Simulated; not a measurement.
# A ladder of settings on glassy Na2MgSi3O8 (126 atoms)

Aim: see how far forces, energy, pressure and gap of glassy Na2MgSi3O8 (126 atoms) move when the settings change, and what each change costs. A setting counts as converged where the r.m.s. difference of forces stays under 1 % of the r.m.s. force.

Program: an electronic-structure code. Level of theory: Kohn-Sham DFT, PBE, PAW (set soft_2), plane waves. Results are calculated unless marked as measured.

**What experiment says.** The average number of oxygens around magnesium in melt-quenched Na2MgSi3O8 glass was derived from the proportions of four- and six-coordinated Mg seen by ultrahigh-field 25Mg NMR at room temperature (“Evidence for Mixed Mg Coordination Environments in Silicate Glasses: Results from 25Mg NMR Spectroscopy at 35.2 T”, 2023, PMC10726351): number of O about Mg 4.5.

## (1) Starting point

The cell holds 126 atoms: 9 Mg, 18 Na, 72 O and 27 Si. Cell: a = 11.759 Å, b = 11.759 Å, c = 11.759 Å, α = 90.0°, β = 90.0°, γ = 90.0°. 126 atoms (9 Mg, 18 Na, 72 O, 27 Si) placed at random at 2.58 g/cm³, melted at 4500 K for 20 ps at fixed volume with the Morse and Coulomb pair potential with partial charges (Pedone, Malavasi, Menziani, Cormack and Segre, J. Phys. Chem. B 110, 11780 (2006)). Quenched from 4500 K to 300 K at 20 K/ps and fixed volume, held 20 ps at zero pressure.

What the set-up can't give: The quench rate of 20 K/ps is orders of magnitude faster than experiment, which tends to freeze in extra defects. The starting topology of bonds comes from the classical model, and needn't be the one that DFT or experiment would give. Only the Γ point is sampled in the main run, in a cell whose shortest periodic width is 12 Å.

## (2) Plane-wave single point

This run is the reference for what follows, at a cutoff of 420 eV.

input.yaml

```yaml
crystal:
  lattice:
    - [11.75908, 0.0, 0.0]
    - [0.0, 11.75908, 0.0]
    - [0.0, 0.0, 11.75908]
  atoms:
    - { symbol: Mg, position: [0.93189, 0.19011, 0.18421] }
    - { symbol: Mg, position: [0.1021, 0.32115, 0.90661] }
    - { symbol: Mg, position: [0.81872, 0.11039, 0.01061] }
    - { symbol: Mg, position: [0.05904, 0.44561, 0.43144] }
    - { symbol: Mg, position: [0.75646, 0.58168, 0.92991] }
    - { symbol: Mg, position: [0.12293, 0.00276, 0.06611] }
    - { symbol: Mg, position: [0.44226, 0.0498, 0.1142] }
    - { symbol: Mg, position: [0.65469, 0.66573, 0.64072] }
    - { symbol: Mg, position: [0.99323, 0.94803, 0.59962] }
    - { symbol: Na, position: [0.83482, 0.5534, 0.51472] }
    - { symbol: Na, position: [0.91117, 0.98654, 0.29381] }
    - { symbol: Na, position: [0.88417, 0.51726, 0.30729] }
    - { symbol: Na, position: [0.95964, 0.87234, 0.94349] }
    - { symbol: Na, position: [0.2212, 0.53474, 0.93519] }
    - { symbol: Na, position: [0.60906, 0.13806, 0.46467] }
    - { symbol: Na, position: [0.94185, 0.471, 0.68336] }
    - { symbol: Na, position: [0.76789, 0.88183, 0.45219] }
    - { symbol: Na, position: [0.98881, 0.06185, 0.83483] }
    - { symbol: Na, position: [0.30936, 0.11894, 0.90701] }
    - { symbol: Na, position: [0.57382, 0.38022, 0.65452] }
    - { symbol: Na, position: [0.07445, 0.17619, 0.45268] }
    - { symbol: Na, position: [0.35949, 0.40435, 0.46949] }
    - { symbol: Na, position: [0.23541, 0.57587, 0.35806] }
    - { symbol: Na, position: [0.39958, 0.18038, 0.40464] }
    - { symbol: Na, position: [0.23806, 0.96186, 0.34344] }
    - { symbol: Na, position: [0.96727, 0.54563, 0.91135] }
    - { symbol: Na, position: [0.74771, 0.37265, 0.10608] }
    - { symbol: O, position: [0.31502, 0.35374, 0.69587] }
    - { symbol: O, position: [0.09551, 0.43949, 0.03751] }
    - { symbol: O, position: [0.44558, 0.90201, 0.17248] }
    - { symbol: O, position: [0.67208, 0.72012, 0.48422] }
    - { symbol: O, position: [0.93239, 0.3767, 0.17124] }
    [... 88 atom lines left out ...]
    - { symbol: Si, position: [0.66227, 0.67622, 0.35773] }
    - { symbol: Si, position: [0.60382, 0.4095, 0.36852] }
    - { symbol: Si, position: [0.40975, 0.63391, 0.58249] }
    - { symbol: Si, position: [0.69672, 0.89715, 0.02746] }
    - { symbol: Si, position: [0.66667, 0.08339, 0.21654] }
    - { symbol: Si, position: [0.06185, 0.39421, 0.15856] }
kpoints:
  mp_grid: { grid: [1, 1, 1] }
hamiltonian:
  xc: pbe
scf:
  occupations: { method: fixed }
output:
  forces: true
  stress: true
  populations: true
  dos:
    method: { smearing: { sigma: 0.08 } }
    de: 0.1
    projected: { site_lists: { Mg: [Mg], Na: [Na], O: [O], Si: [Si] } }
  eigenvalues: true
  write_density: true
  write_potential: true
  volumetric_format: npy
  elf: true
```

Launch:

```
> dft run input.yaml --threads 4 --pin off --max-ram 8192MiB --backend cpu --events-out ev --progress --plain --runs-dir out
```

Numbers of over 12 decimals in the logs are rounded to 6 here.

The log of the run:

```text
Engine: dft, x86_64-unknown-linux-gnu
Pseudopotentials: kind: paw
Pseudopotential: Mg, paw, valence charge 10, recommended cutoff 420 eV (normal), Mg.paw
Pseudopotential: Na, paw, valence charge 9, recommended cutoff 420 eV (normal), Na.paw
Pseudopotential: O, paw, valence charge 6, recommended cutoff 420 eV (normal), O.paw
Pseudopotential: Si, paw, valence charge 4, recommended cutoff 420 eV (normal), Si.paw
[... 5 lines on functional and potentials left out ...]
Crystal: 126 atoms, lattice volume = 1625.998 Å³
Basis set: ecut = 420 eV, 31799 PW (Γ), exchange–correlation on 160×160×160 points (8 copies of the dense FFT grid, shifted against one another)
Bands: 522, of which v1, the nominal top of the filled ones, is band 396 counted from 1 (395 counted from 0)
Symmetry: 1 space group operations
Space group: P1 (ITA 1), of the structure as read, at distance tolerance 1.2e-4 Å
k-points: 1
[... 9 lines on functional and potentials left out ...]
Initial density: superposition of atomic densities (neutral atoms: chi_scale 0, normalization atom), corrected by the library's trained network
Initial wavefunctions: pseudopotential atomic-orbital guess
Functional: x = pbe(κ = 0.804, μ = 0.219515), c = pbe(β = 0.066725)
SCF iter   1: F=—  HF=-102217.012254 eV  |F-HF|=—  |Δ(HF+E_count)|=         —  Δρ=2.19e-3  dr2=1.43e-1  ethr=1.77e-3  ⟨swp⟩=5.0  Hψ=1778  notcnv=0  defer=124
preconditioner: auto → Resta (q_TF=auto, 2.420 Å⁻¹)  ε∞=2.8  [insulator: Δε(μ)=2.447 eV  Ē_g=17.944 eV  n_scr=388 (ndim 8)  ℏωp=24.1 eV  f_vac=0.121  ε∞_Penn≈2.8]
SCF iter   2: F=—  HF=-102216.987413 eV  |F-HF|=—  |Δ(HF+E_count)|=   2.48e-2  Δρ=1.24e-3  dr2=3.80e-2  ethr=1.80e-5  ⟨swp⟩=2.0  Hψ=972  notcnv=0  defer=124
SCF iter   3: F=—  HF=-102216.987190 eV  |F-HF|=—  |Δ(HF+E_count)|=   2.24e-4  Δρ=6.15e-4  dr2=1.04e-2  ethr=4.80e-6  ⟨swp⟩=3.0  Hψ=645  notcnv=0  defer=124
SCF iter   4: F=—  HF=-102216.986841 eV  |F-HF|=—  |Δ(HF+E_count)|=   3.48e-4  Δρ=2.08e-4  dr2=8.81e-4  ethr=1.31e-6  ⟨swp⟩=3.0  Hψ=645  notcnv=0  defer=124
SCF iter   5: F=—  HF=-102216.987168 eV  |F-HF|=—  |Δ(HF+E_count)|=   3.27e-4  Δρ=1.45e-4  dr2=2.82e-4  ethr=1.11e-7  ⟨swp⟩=2.0  Hψ=798  notcnv=0  defer=124
SCF iter   6: F=—  HF=-102216.987204 eV  |F-HF|=—  |Δ(HF+E_count)|=   3.61e-5  Δρ=3.85e-5  dr2=2.48e-5  ethr=3.56e-8  ⟨swp⟩=2.0  Hψ=675  notcnv=0  defer=124
SCF iter   7: F=—  HF=-102216.986449 eV  |F-HF|=—  |Δ(HF+E_count)|=   7.55e-4  Δρ=1.61e-5  dr2=4.26e-6  ethr=3.13e-9  ⟨swp⟩=2.0  Hψ=918  notcnv=0  defer=123
SCF iter   8: F=—  HF=-102216.986454 eV  |F-HF|=—  |Δ(HF+E_count)|=   4.61e-6  Δρ=9.96e-6  dr2=1.42e-6  ethr=5.37e-10  ⟨swp⟩=2.0  Hψ=794  notcnv=0  defer=124
SCF iter   9: F=—  HF=-102216.986454 eV  |F-HF|=—  |Δ(HF+E_count)|=   3.39e-7  Δρ=3.29e-6  dr2=1.67e-7  ethr=1.79e-10  ⟨swp⟩=2.0  Hψ=648  notcnv=0  defer=124
SCF iter  10: F=-102216.986454 eV  HF=-102216.986454 eV  |F-HF|=9.85e-9  |Δ(HF+E_count)|=   8.14e-8  Δρ=1.34e-6  dr2=3.10e-8  ethr=1.26e-11  ⟨swp⟩=21.0  Hψ=4591  notcnv=0
SCF 1 converged in 10 iterations: F = -102216.986454 eV  dr2 = 3.10e-8
  greatest PAW one-centre occupation: 1.000 electrons in one spin orbital (limit 2), on the Mg atom at site 5 (counted from 0), in its partial waves of l = 0
SCF converged after 10 iterations
Free energy (F): -102216.986454 eV
Harris-Foulkes:  -102216.986454 eV  (|F-HF|=9.85e-9)
Internal energy: -102216.986454 eV  (E = F + TS)
E sigma→0 (E₀):  -102216.986454 eV
Fermi energy:    4.847758 eV
--- Per-component energies (eV) ---
  E_band       = -8598.461304
  E_kinetic    = 16964.637678
  E_local      = -72367.641120  (includes V_loc(G=0)·N_el)
  E_nonlocal   = 7055.535136
  E_hartree    = 26411.524730
  E_xc         = -7856.755519
  E_vxc        = -9400.273639  (∫ρ·V_xc dr)
  E_paw        = -32657.139874  (= ΣΔE_a)
  E_vpaw       = -3673.942737  (= ΣTr[D̂ρ^β])
  E_aug_tail   = 0.182813  (compensation charges beyond the density's cutoff)
  E_ewald      = -39767.330299
  E_smearing   = -0.000000  (= −TS)
  E_closure    = 0.000000  (closes the sum)
  Σ components = -102216.986454   (vs F -102216.986454, Δ=0.00e0)
--- Forces (eV/Å), atoms counted from 1 ---
  atom   1  Mg     0.08928536     1.47921730     0.31030100
  atom   2  Mg     0.55208338     0.06817364    -0.30367873
  atom   3  Mg    -0.77962314    -0.97085507     0.28389372
  atom   4  Mg    -0.21728962     0.20358564    -0.26461388
  atom   5  Mg    -1.73633231     1.02706754     1.00902123
  atom   6  Mg    -0.10540862     0.34612241     2.56981895
  atom   7  Mg     0.90448847     1.23571525     0.12954337
  atom   8  Mg    -0.38823020     1.19331134    -0.51798982
  atom   9  Mg     0.23191124    -1.69428757     0.15638296
  atom  10  Na    -0.48847280     0.67383228    -0.23659011
  atom  11  Na    -0.17772228    -0.43222708    -0.27648164
  atom  12  Na     0.06894076    -0.14719987    -0.98765184
  atom  13  Na    -0.95827002    -0.91990009     0.16525191
  atom  14  Na    -0.11676006     0.39857401    -0.13039757
[...]
atom 125  Si    -0.45262182     0.76852877     1.68930570
  atom 126  Si     2.08437342     0.64391591     2.01730236
  max |Σ_I F_I| component: 2.28e-5 eV/Å
--- Stress (GPa, compression-positive) ---
        4.961711       0.327548       0.501357
        0.327546       5.176261      -0.410220
        0.501360      -0.410219       6.988592
  P = ⅓ Tr σ = 5.7089 GPa (57.089 kbar)
--- Band table (eV) ---
  k-point 0: bands = ["-70.6769", "-69.6020", "-69.2741", "-69.2535", [... 506 levels ...], "14.5414", "14.5752", "14.6250", "14.6308", "14.6749", "14.7096", "14.7397", "14.7734", "14.8449", "14.8655", "14.8904", "14.9558"]
--- Löwdin populations: 126 sites ---
  site symbol       q [e]
     0     Mg      8.4123
     1     Mg      8.3927
     2     Mg      8.3994
[...]
125     Si      2.3954
  spilling = 0.009946 (of n_electrons = 792.000000)
```

The job ended after 31 s (4 threads of Intel Xeon Platinum 8488C (Sapphire Rapids), shared host; peak memory 2.5 GiB).

Read from the output:

```
free energy                                      : -102216.9865 eV
free energy per atom                             : -811.2459 eV/atom
SCF cycles                                       : 10
pressure                                         : 5.709 GPa
r.m.s. force component                           : 1.416 eV/Å
longest force                                    : 8.885 eV/Å
Fermi energy                                     : 4.848 eV
gap (highest filled to lowest empty level) : 2.219 eV
spilling of the projection                       : 0.009946
```

The r.m.s. force component of 1.4 eV/Å and the pressure of 5.7 GPa set the scale for the differences below.

## (3) Cutoff 350 eV

A lower cutoff means fewer plane waves; the question is what that does to the forces. It goes from 420 to 350 eV.

input.yaml, the sections that differ from step 2:

```yaml
output:
  forces: true
  stress: true
  populations: intrinsic
  dos:
    method: { smearing: { sigma: 0.15 } }
    de: 0.1
    projected: { site_lists: { Mg: [Mg], Na: [Na], O: [O], Si: [Si] } }
  eigenvalues: true
basis:
  ecutwfc: "350 eV"
# crystal, kpoints, hamiltonian, scf: as in step 2
```

The log of the run:

```text
Warning: basis.ecutwfc = 350 eV is below the records' recommended 420 eV, and the density's cutoff is lower with it unless basis.ecutrho_ratio is high enough to keep the records' density cutoff: compare with a run at a higher cutoff
[...]
Crystal: 126 atoms, lattice volume = 1625.998 Å³
Basis set: ecut = 350 eV, 24111 PW (Γ), exchange–correlation on 144×144×144 points (8 copies of the dense FFT grid, shifted against one another)
Bands: 522, of which v1, the nominal top of the filled ones, is band 396 counted from 1 (395 counted from 0)
Symmetry: 1 space group operations
[...]
k-points: 1
[...]
SCF iter   1: F=—  HF=-102210.492141 eV  |F-HF|=—  |Δ(HF+E_count)|=         —  Δρ=5.45e-3  dr2=2.12e-1  ethr=1.77e-3  ⟨swp⟩=5.0  Hψ=1778  notcnv=0  defer=124
[...]
SCF iter   9: F=—  HF=-102210.524408 eV  |F-HF|=—  |Δ(HF+E_count)|=   1.15e-6  Δρ=4.28e-6  dr2=2.90e-7  ethr=1.76e-10  ⟨swp⟩=2.0  Hψ=724  notcnv=0  defer=124
SCF iter  10: F=-102210.524408 eV  HF=-102210.524408 eV  |F-HF|=2.13e-8  |Δ(HF+E_count)|=   1.37e-7  Δρ=1.67e-6  dr2=4.35e-8  ethr=1.26e-11  ⟨swp⟩=16.0  Hψ=3277  notcnv=0
SCF 1 converged in 10 iterations: F = -102210.524408 eV  dr2 = 4.35e-8
[...]
SCF converged after 10 iterations
Free energy (F): -102210.524408 eV
[...]
Internal energy: -102210.524408 eV  (E = F + TS)
E sigma→0 (E₀):  -102210.524408 eV
Fermi energy:    4.846477 eV
[...]
Σ components = -102210.524408   (vs F -102210.524408, Δ=0.00e0)
--- Forces (eV/Å), atoms counted from 1 ---
  atom   1  Mg     0.09325163     1.48449556     0.30946822
  atom   2  Mg     0.54977450     0.06729311    -0.30245983
  atom   3  Mg    -0.78070610    -0.96550769     0.28146207
  atom   4  Mg    -0.21535216     0.20257556    -0.26494076
[...]
atom 126  Si     2.09894424     0.63241538     2.02466939
  max |Σ_I F_I| component: 2.14e-4 eV/Å
--- Stress (GPa, compression-positive) ---
        4.895337       0.324672       0.501992
        0.324671       5.101487      -0.404202
        0.501995      -0.404201       6.909540
  P = ⅓ Tr σ = 5.6355 GPa (56.355 kbar)
--- Band table (eV) ---
[...]
--- intrinsic populations: 126 sites ---
  site symbol       q [e]
     0     Mg      8.4144
     1     Mg      8.3948
     2     Mg      8.4024
[...]
125     Si      2.4064
  spilling = 0.000000 (of n_electrons = 792.000000)
```

It took 22 s on 4 threads; peak memory 2 GiB; 81 s of CPU time.

The program notes that the cutoff lies under the one recommended for these potentials.

Forces differ from the reference by 6.8 meV/Å r.m.s., 0.48 % of their size, within a tolerance of 1 %; the energy by +51 meV/atom, the pressure by -0.073 GPa and the gap by -0.0062 eV.

## (4) Support functions low

The cell is solved in localised support functions.

This step: Kohn-Sham DFT, PBE, PAW (set soft_2), localised support functions (low).

input.yaml, the sections that differ from step 3:

```yaml
scf:
  occupations: { method: fixed }
  eigensolver: { kind: { support_functions: { accuracy: low } } }
  max_iter: 150
output:
  forces: true
  stress: true
  populations: true
  dos:
    method: { smearing: { sigma: 0.15 } }
    de: 0.1
    projected: { site_lists: { Mg: [Mg], Na: [Na], O: [O], Si: [Si] } }
  eigenvalues: true
# crystal, kpoints, hamiltonian: as in step 3
# basis: removed
```

The log of the run:

```text
Warning: scf.eigensolver.kind.support_functions: disabling space-group detection — the functions' gradient is summed over unrotated k-points, so no spatial operation reduces the k-mesh or symmetrises the density; time reversal is kept, so that k and −k are solved as one point where they differ and the mesh holds both, and exact exchange and, on two spinor components, a DFT+U term hold to it where the run has them: [...]
settings of this run that can trade accuracy for cost: scf.eigensolver.kind.support_functions; scf.eigensolver.kind.support_functions.accuracy: low [...]
[...]
Crystal: 126 atoms, lattice volume = 1625.998 Å³
Basis set: ecut = 420 eV, 31799 PW (Γ), exchange–correlation on 180×180×180 points (8 copies of the dense FFT grid, shifted against one another)
Bands: 476, of which v1, the nominal top of the filled ones, is band 396 counted from 1 (395 counted from 0)
Symmetry: 1 space group operations
k-points: 1
[...]
SCF iter   1: F=—  HF=-102213.115945 eV  |F-HF|=—  |Δ(HF+E_count)|=         —  Δρ=1.04e-1  dr2=1.81e2  ethr=1.00e-1
[...]
SCF iter  12: F=—  HF=-102217.498517 eV  |F-HF|=—  |Δ(HF+E_count)|=   2.71e-3  Δρ=4.87e-5  dr2=3.70e-5  ethr=1.75e-8  κ⁻¹=2.4e-5(r=7)
SCF iter  13: F=-102217.500710 eV  HF=-102217.500709 eV  |F-HF|=8.63e-7  |Δ(HF+E_count)|=   2.19e-3  Δρ=1.61e-5  dr2=8.05e-6  ethr=4.67e-9
SCF 1 converged in 13 iterations: F = -102217.534480 eV  dr2 = 8.05e-6
[...]
output.dos: on the support functions the solved levels are converged up to 7.315 eV from the Fermi level, so that the curves end at 6.423 eV, below the run's highest bands: a larger scf.n_extra_bands or scf.max_iter (beside forces or a stress its default or more) can extend them
SCF converged after 13 iterations
Stability not checked: this state was not tested for a lower state beside it, because the mixer in use, unlike msr1, does not test its closes by its own steps (another_mixer; see scf.mixing.algorithm and scf.lower_state_search)
Free energy (F): -102217.534480 eV
[...]
Internal energy: -102217.534480 eV  (E = F + TS)
E sigma→0 (E₀):  -102217.534480 eV
Fermi energy:    4.848160 eV
[...]
Σ components = -102217.534480   (vs F -102217.534480, Δ=0.00e0)
--- Forces (eV/Å), atoms counted from 1 ---
  atom   1  Mg     0.08943607     1.47845346     0.31088359
  atom   2  Mg     0.55180125     0.06778750    -0.30370590
  atom   3  Mg    -0.77985513    -0.97140606     0.28355270
  atom   4  Mg    -0.21774255     0.20338465    -0.26465497
[...]
atom 126  Si     2.08442054     0.64367408     2.01746729
  max |Σ_I F_I| component: 3.69e-3 eV/Å
--- Stress (GPa, compression-positive) ---
        4.964625       0.327540       0.501265
        0.327538       5.179273      -0.409875
        0.501267      -0.409874       6.992485
  P = ⅓ Tr σ = 5.7121 GPa (57.121 kbar)
--- Band table (eV) ---
[...]
--- Löwdin populations: 126 sites ---
  site symbol       q [e]
     0     Mg      8.4124
     1     Mg      8.3928
     2     Mg      8.3996
[...]
125     Si      2.3961
  spilling = 0.009977 (of n_electrons = 792.000000)
[...]
```

Elapsed: 3.3 min, on 4 threads; peak memory 4.7 GiB.

The program notes that the band table was not solved further than the SCF left it and it switched symmetry off.

Keys that differ from the reference: support_functions.accuracy = "low" and scf.max_iter = 150.

Forces differ from the reference by 0.62 meV/Å r.m.s., 0.043 % of their size, well within a tolerance of 1 %; the energy by -4.3 meV/atom. It took 3.3 min and 13 cycles; the reference's time can't be set against it, since the two runs asked for unlike analyses.

(Part 1 of 3 ends here.)

[Logs are printed without paths, hosts, clocks, repeated set-up lines and the standing remarks that a program may print on its own settings, such as how far it seeks lower states.]

[Hosts, paths, dates, database ids (printed as entryN), source tags and the programs' standing remarks are cut or masked in the printed files.]
